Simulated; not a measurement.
# The vacancy V_O in GaBO3 (R-3c) at charge −1, part 2 of 2

Wanted: the geometry of V_O at charge −1 in GaBO3 (R-3c), and the states that it brings. We take a cell of 80 host atoms with 1 O taken out.

Plane-wave PAW DFT, PBEsol; relaxation and single points of a defect supercell at fixed charge in a uniform background.

So far: The starting structure; Geometry, PBEsol.

## (3) Single point on the relaxed structure

Level of this step: plane-wave PAW DFT, PBEsol; single point of a charged defect supercell on the structure relaxed with PBEsol.

Defect states can disperse in a cell of this size, so the energy is taken again at a 2×2×2 shifted mesh, on the relaxed structure. This run also reports how far each state near the gap is spread, and the spin density at the nuclei.

The sampling is now a 2×2×2 shifted mesh.

Input file qm1_M1.point/input.yaml:

```yaml
crystal:
  checkpoint: "../qm1_M1.relax.run"
  host: checkpoint
total_charge: -1
basis:
  ecutwfc: 420
  xc_grid: 2
hamiltonian:
  xc: pbesol
kpoints:
  mp_grid: { grid: [2, 2, 2], shift: [0.5, 0.5, 0.5] }
magnetization:
  spin_polarized: true
  initial_magnetization: 1
  spin_locking: { lock_magnetization: hard }
scf:
  occupations: { method: fermi_dirac, width: 0.01 }
  max_iter: 100
output:
  forces: true
  eigenvalues: true
  charged_corrections:
    epsilon: [3.9, 3.9, 3.48]
    static_epsilon: [10.39, 10.39, 11.08]
    defect_position: [0.625, 0.474462, 0.275538]
  eigenstates: { localisation: true }
  populations: true
  efg: {}
checkpoint:
  read: "../qm1_M1.relax.run"
  write: "../qm1_M1.point.run"
  compress: false
  write_wavefunctions: false
  write_every: 100000
```

Command:

```
dft run input.yaml --threads 4 --pin off --max-ram 7536MiB --backend cpu --events-out ev --progress --plain --runs-dir out
```

Numbers of over 12 decimals in the logs are rounded to 6 here.

Output:

```text
[...]
crystal.checkpoint: the structure is that of <dir>, a `relax` run, at its step 18: its result, under pbesol at a charge of -1 e; 79 atoms read, 0 with a starting moment; crystal.structure_sha256 for this input is
[...]
Crystal: 79 atoms, lattice volume = 688.139 Å³
Basis set: ecut = 420 eV, 13447 PW (Γ), exchange–correlation on 150×150×150 points (8 copies of the dense FFT grid, shifted against one another)
Bands: 349, of which v1, the nominal top of the filled ones, is band 270 counted from 1 (269 counted from 0)
Symmetry: 1 space group operations
[...]
k-points: 4 of 8 (time reversal used)
[...]
Stability of the state it starts from, as read at its close in the collinear treatment: not read negative (Ritz values of 1 − χ₀K, real part plus size of imaginary part, from 1.0 to 1.4, by its mixing steps under no symmetry); [...]
Starting moments: Σ|m| = 1 μB on 79 of 79 sites; this step starts from the density that it was given
[...]
iter 1 solved again at ethr=2.01e-6 eV; its pass at ethr=3.10e-3 eV (dr2=1.08e-2 eV) is discarded
[...]
SCF iter   8: F=-88731.719304 eV  HF=-88731.719304 eV  |F-HF|=5.30e-9  |Δ(HF+E_count)|=   3.89e-9  Δρ=6.69e-7 (↑6.69e-7 ↓6.34e-7)  dr2=8.31e-9  dr2_m=1.40e-10  M=1.000 μB ∫|m|=1.115 μB  ethr=5.66e-12  ⟨swp⟩=3.0  Hψ=6986  notcnv=0
SCF 1 converged in 8 iterations: F = -88731.719304 eV  dr2 = 8.31e-9
[...]
SCF converged after 8 iterations
[...]
Magnetization: 1.0000 μB (270.0000 up, 269.0000 down)
Absolute magnetization: 1.0506 μB (∫|ρ↑−ρ↓|, with the PAW one-centre terms)
[...]
Per-site moments (μB) at R_I (Å): [(0.000188118, 0.815154), (0.000237118, 0.803402), (0.000783108, 0.566834), [... 76 left out ...]
Free energy (F): -88731.719304 eV
[...]
Internal energy: -88731.719304 eV  (E = F + TS)
E sigma→0 (E₀):  -88731.719304 eV
Fermi energy:    11.460919 (↑ 11.586992, ↓ 10.133714) eV
[...]
--- Forces (eV/Å), atoms counted from 1 ---
  atom   1  Ga     0.00056222     0.00475762     0.00045468
  atom   2  Ga     0.00058011    -0.00097144     0.01523430
  [... 12 atoms left out ...]
  atom  15  O     -0.01989042    -0.03210309     0.00510358
  [... 9 atoms left out ...]
  atom  25  O     -0.07681108     0.09632868    -0.02156224
  [... 2 atoms left out ...]
  atom  28  O      0.00963653    -0.03206679    -0.01338083
  [... 12 atoms left out ...]
  atom  41  Ga    -0.06921603     0.02105770     0.06583123
  [... 3 atoms left out ...]
  atom  45  O      0.06807058    -0.03592080     0.04003434
  atom  46  O      0.05140379     0.00170763     0.01738322
  [... 15 atoms left out ...]
  atom  62  B      0.07257490    -0.19490008     0.01866405
  [... 4 atoms left out ...]
  atom  67  O      0.02522703    -0.03855106     0.04694549
  [... 3 atoms left out ...]
  atom  71  Ga     0.02471469     0.07516583    -0.08262907
  [... 4 atoms left out ...]
  atom  76  O     -0.01735422     0.08903746    -0.00588575
  [... 3 atoms left out ...]
  max |Σ_I F_I| component: 4.33e-5 eV/Å
--- PAW observables at the nuclei: V_zz in 10²¹ V/m², potentials from the cell's mean, atoms counted from 1 ---
  [... 28 lines on atoms farther from the defect left out ...]
  atom  15  O  V_zz =    -8.110168   η = 0.3204   by run symmetry: allowed
            electrostatic potential = -623.923732 V   contact ρ = 2142.092008 e/Å³   contact ρ_s (e/Å³): all electrons +0.650163, valence +0.690002
  [... 18 lines on atoms farther from the defect left out ...]
  atom  25  O  V_zz =    -8.624897   η = 0.4336   by run symmetry: allowed
[...]
atom  28  O  V_zz =    -8.351224   η = 0.1827   by run symmetry: allowed
[...]
atom  41  Ga V_zz =    -3.825356   η = 0.5511   by run symmetry: allowed
[...]
atom  45  O  V_zz =    -8.661823   η = 0.3189   by run symmetry: allowed
[...]
atom  46  O  V_zz =    -8.043442   η = 0.1673   by run symmetry: allowed
[...]
atom  62  B  V_zz =    +2.395196   η = 0.1005   by run symmetry: allowed
[...]
atom  67  O  V_zz =    -8.115781   η = 0.1820   by run symmetry: allowed
[...]
atom  71  Ga V_zz =    +1.566677   η = 0.9246   by run symmetry: allowed
[...]
atom  76  O  V_zz =    -9.638134   η = 0.1630   by run symmetry: allowed
[...]
F Makov-Payne    = n/a  (the rows are of the electrons' constant alone; dft place-levels tells what screens the charge)
[...]
--- Band table (eV; the first three rows and the last of 8) ---
[...]
[... further k-points left out ...]
--- Löwdin populations: 79 sites ---
  site symbol       q [e]    m [muB]
     0     Ga     11.9836     0.0006
     1     Ga     11.9850     0.0009
  [... 12 atoms left out ...]
    14      O      6.4852     0.0330
  [... 9 atoms left out ...]
    24      O      6.4763     0.0224
  [... 2 atoms left out ...]
    27      O      6.4914     0.0042
  [... 12 atoms left out ...]
    40     Ga     12.2665     0.0984
  [... 3 atoms left out ...]
    44      O      6.4875     0.0082
    45      O      6.4826    -0.0011
  [... 15 atoms left out ...]
    61      B      2.7378     0.1204
  [... 4 atoms left out ...]
    66      O      6.4914     0.0046
  [... 3 atoms left out ...]
    70     Ga     12.2797     0.3916
  [... 4 atoms left out ...]
    75      O      6.4855     0.0238
  [... 3 atoms left out ...]
  spilling = 0.004499 (of n_electrons = 539.000000)
```

Elapsed: 3.3 min, on 4 threads of Intel Xeon Platinum 8259CL at 2.50GHz (Skylake/Cascade Lake), shared host; peak memory 5.1 GiB; 12 min of CPU time.

Reading the cycles: dr2 is the Hartree energy of the density residual (eV), the measure of convergence; HF is the Harris–Foulkes estimate of the energy, which meets the free energy F at convergence.

Under PBEsol at a 2×2×2 shifted mesh the largest force component on this structure is 0.19 eV/Å, so it isn't at rest in these settings.

States next to the filling edge at the first k-point, on the run's own zero (eigenstates.tsv). The participation number counts the atoms that a state is spread over, of 79; bands count from 0.

| spin | band | energy (eV) | occupation | participation | largest share on | share |
| --- | --- | --- | --- | --- | --- | --- |
| down | 263 | 7.370 | 1.00 | 27.7 | O18 | 0.08 |
| down | 264 | 7.390 | 1.00 | 28.3 | O45 | 0.06 |
| down | 265 | 7.410 | 1.00 | 26.4 | O58 | 0.09 |
| down | 266 | 7.456 | 1.00 | 27.5 | O15 | 0.09 |
| down | 267 | 7.524 | 1.00 | 9.1 | O47 | 0.30 |
| down | 268 | 8.371 | 1.00 | 9.2 | B62 | 0.24 |
| down | 269 | 11.660 | 0.00 | 13.4 | Ga71 | 0.23 |
| down | 270 | 11.964 | 0.00 | 50.9 | Ga71 | 0.06 |
| down | 271 | 12.358 | 0.00 | 54.7 | B62 | 0.05 |
| down | 272 | 13.053 | 0.00 | 23.1 | Ga41 | 0.13 |
| down | 273 | 13.241 | 0.00 | 32.2 | B62 | 0.11 |
| up | 264 | 7.377 | 1.00 | 29.5 | O45 | 0.07 |
| up | 265 | 7.395 | 1.00 | 27.9 | O16 | 0.07 |
| up | 266 | 7.440 | 1.00 | 30.0 | O15 | 0.08 |
| up | 267 | 7.514 | 1.00 | 8.6 | O47 | 0.31 |
| up | 268 | 8.192 | 1.00 | 10.3 | B62 | 0.22 |
| up | 269 | 11.254 | 1.00 | 8.6 | Ga71 | 0.29 |
| up | 270 | 11.906 | 0.00 | 59.0 | Ga2 | 0.04 |
| up | 271 | 12.320 | 0.00 | 55.6 | B62 | 0.04 |
| up | 272 | 12.982 | 0.00 | 20.6 | Ga41 | 0.14 |
| up | 273 | 13.157 | 0.00 | 23.4 | B62 | 0.16 |
| up | 274 | 13.329 | 0.00 | 54.4 | B34 | 0.05 |

Under PBEsol at the first k-point of a 2×2×2 shifted mesh, the highest filled state is spin up, spread over 9 of 79 atoms, and the lowest empty one, 0.41 eV above it, is spin down, spread over 13 of 79 atoms.

Löwdin populations of the atoms near the centre, and their excess over far atoms of the same element, which can also hold differences between inequivalent host sites (the log counts sites from 0):

| atom | distance from the centre (Å) | electrons | excess |
| --- | --- | --- | --- |
| B62 | 1.20 | 2.738 | 0.314 |
| Ga41 | 1.63 | 12.267 | 0.280 |
| Ga71 | 1.91 | 12.280 | 0.294 |
| O25 | 2.21 | 6.476 | -0.017 |
| O76 | 2.34 | 6.486 | -0.008 |
| O67 | 2.72 | 6.491 | -0.002 |
| O46 | 2.74 | 6.483 | -0.011 |
| O28 | 2.79 | 6.491 | -0.002 |

The largest moments in the atoms' spheres: Ga71 0.14, Ga41 0.04, O58 0.03, O69 0.03, O27 0.03, O15 0.03 μB.

Contact couplings A = (2/3) μ0 ge μB gN μN ρs / (2S h), for each element's most abundant magnetic isotope:

| atom | isotope | distance from the centre (Å) | contact spin density (e/Å³) | A (MHz) |
| --- | --- | --- | --- | --- |
| Ga71 | 69Ga | 1.91 | 33.3 | 5307.8 |
| Ga41 | 69Ga | 1.63 | 10.0 | 1594.3 |
| Ga50 | 69Ga | 4.79 | 0.897 | 143.0 |
| Ga21 | 69Ga | 3.22 | 0.524 | 83.6 |
| O58 | 17O | 2.95 | 0.842 | -75.7 |
| O69 | 17O | 2.99 | 0.830 | -74.6 |
| O27 | 17O | 2.82 | 0.773 | -69.4 |
| O15 | 17O | 2.82 | 0.650 | -58.4 |
| Ga11 | 69Ga | 4.33 | 0.298 | 47.6 |
| O48 | 17O | 3.00 | 0.423 | -38.0 |

From the caveats of place-levels on the PBEsol run of this state at a 2×2×2 shifted mesh, each cut to its opening words:

- charge −1 (1 μB): it parts from the run at its places by a charge that spreads by about 1.5 Å along one vector (1.3 Å or more is wide), by its potential at epsilon [3.9, 3.9, [...]
- charge −1 (1 μB): the far atoms show a dipole or second moment of the defect's charge, for which the correction takes or leaves out 0.214 eV: further moments aren't read, and [...]
- charge −1 (1 μB): its displacements don't fall off away from the defect: farther atoms stand 0.024 Å off the host's places

## (4) What came out

```yaml
charge: −1
total_moment: 1.00 μB, locked in the input
energy_gained_in_the_first_finished_relaxation_of_this_state_as_set_up: 2.88 eV, from the randomly displaced start
largest_displacement_from_the_ideal_sites: 0.38 Å
atoms_nearest_to_the_centre: B 1.20, Ga 1.63, Ga 1.91, O 2.21, O 2.34, O 2.72, O 2.74 Å
highest_filled_state_at_the_first_k_point: spin up, spread over 9 of 79 atoms
lowest_empty_state_at_the_first_k_point: 0.41 eV above it, spin down, spread over 13 of 79 atoms
```

**Reading.** At charge −1 the cell relaxes by 2.88 eV from its start (a figure that depends in part on that start) in its first finished relaxation; after the last one (PBEsol) atoms stand up to 0.38 Å from the ideal sites; at the first k-point the highest filled state is spread over 9 of 79 atoms and the lowest empty one lies 0.41 eV above it. place-levels (PBEsol) holds charge −1 at 1 μB, and puts (0/−1) at 4.24 eV above the valence top, with a gap of 4.17 eV. The energy fell by 2.879 eV from the randomly displaced start; against the sites as typed, Ga41 ends farthest off, by 0.38 Å, once the mean shift is taken out. Against a neutral run at the same places, place-levels reads the difference in charge as wide (1.47 Å where it is widest against the cell, wide from 1.32 Å); the carrier so read can be that of either run. Keep in mind: PBEsol makes the gap too small and tends to spread out bound carriers; force components of up to 0.19 eV/Å remain in a run at the final settings.

[Logs are printed without paths, hosts, clocks, repeated set-up lines and the standing remarks that a program may print on its own settings, such as how far it seeks lower states.]

[Hosts, paths, dates, database ids (printed as entryN), source tags and the programs' standing remarks are cut or masked in the printed files.]

[A defect's name tells the site on which it was built; relaxed atoms can leave that site.]

[For some hosts the program warned that the k-mesh of the response run may be too coarse for force constants and the static dielectric constant; such warnings are not shown here.]
